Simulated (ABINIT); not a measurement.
Two runs on PbF2 (Fluorocronite).

The database entry behind the starting cell differs from later determinations by our own check (0.1 to 0.3 % short, probably kX units), so it need not match the best structure at ambient conditions.

```xyz
3
Lattice="0.0000 2.9637 2.9637 2.9637 0.0000 2.9637 2.9637 2.9637 0.0000" Properties=species:S:1:pos:R:3 pbc="T T T"
Pb    0.0000    0.0000    0.0000
F     1.4818    1.4818    1.4818
F     4.4455    4.4455    4.4455
```

The cell and positions come from the Crystallography Open Database and are kept as given unless a step says otherwise. This is not the form that PbF2 usually takes at ambient conditions. Spin-orbit coupling is left out unless a run names it.

The first (ABINIT, G0W0 on LDA, norm-conserving files, 4×4×4 mesh, 57 bands, screening to 108.8 eV, Godby-Needs plasmon pole) moved the gap on the mesh from 4.28 eV to 6.56 eV.

What gap does the second give (ABINIT, QSGW on LDA, norm-conserving files, 4×4×4 mesh, 57 bands, screening to 108.8 eV, Godby-Needs plasmon pole, carried to self-consistency)?

7.62 eV, that is +1.06 eV from the first. Updating levels and orbitals weakens the screening, and without vertex terms the gap overshoots.

The 4×4×4 mesh is coarse for this cell, which bears on the long-range parts of exchange and screening.

Where an edge is built on 6p states of lead, bismuth or thallium, scalar-relativistic gaps usually stand too wide, by a few tenths to over one eV.

Measured cost of this study's runs, whether or not they are used above (ABINIT, LDA, PbF2, 3 atoms, cutoff 36 Ha), all on 4 MPI ranks of Arm Neoverse V1, shared host:

| run | k-mesh | bands | screening cutoff | frequencies | runs | wall time |
| --- | --- | --- | --- | --- | --- | --- |
| SCF | 6×6×6 | – | – | – | 1 | 18 s |
| states at fixed density | 4×4×4 | 61 | – | – | 1 | 14 s |
| screening | 4×4×4 | 57 | 4 Ha | plasmon pole | 1 | 18 s |
| G0W0 self-energy | 4×4×4 | 57 | 4 Ha | plasmon pole | 1 | 7.3 s |
| QSGW self-energy, one cycle | 4×4×4 | 57 | 4 Ha | plasmon pole | 8 | 2.1 to 2.2 min each |
| screening, one cycle | 4×4×4 | 57 | 4 Ha | plasmon pole | 14 | 5.2 to 16 s each |

Each time is that of one step. Some steps read the files of earlier runs, which need not all be listed here.

[Paths, hosts, dates, memory and timing lines, banners, echoed tables and standing remarks are left out of the program output.]

[Logs are printed without paths, hosts, clocks, repeated set-up lines and the standing remarks that a program may print on its own settings, such as how far it seeks lower states.]

[Runs of the session that timed out or met a known fault of the program may be left out.]

[Hosts, paths, dates, database ids (printed as entryN), source tags and the programs' standing remarks are cut or masked in the printed files.]

[G0W0 gaps are taken among the corrected bands and points alone; a level outside them can change the order at an edge.]

[Where the unnamed code stands beside ABINIT at settings called matched, ABINIT's density can come from a denser mesh and the files from another edition; pairs whose starting gaps differed by over 0.03 eV were left out, so agreement reads better than it is.]
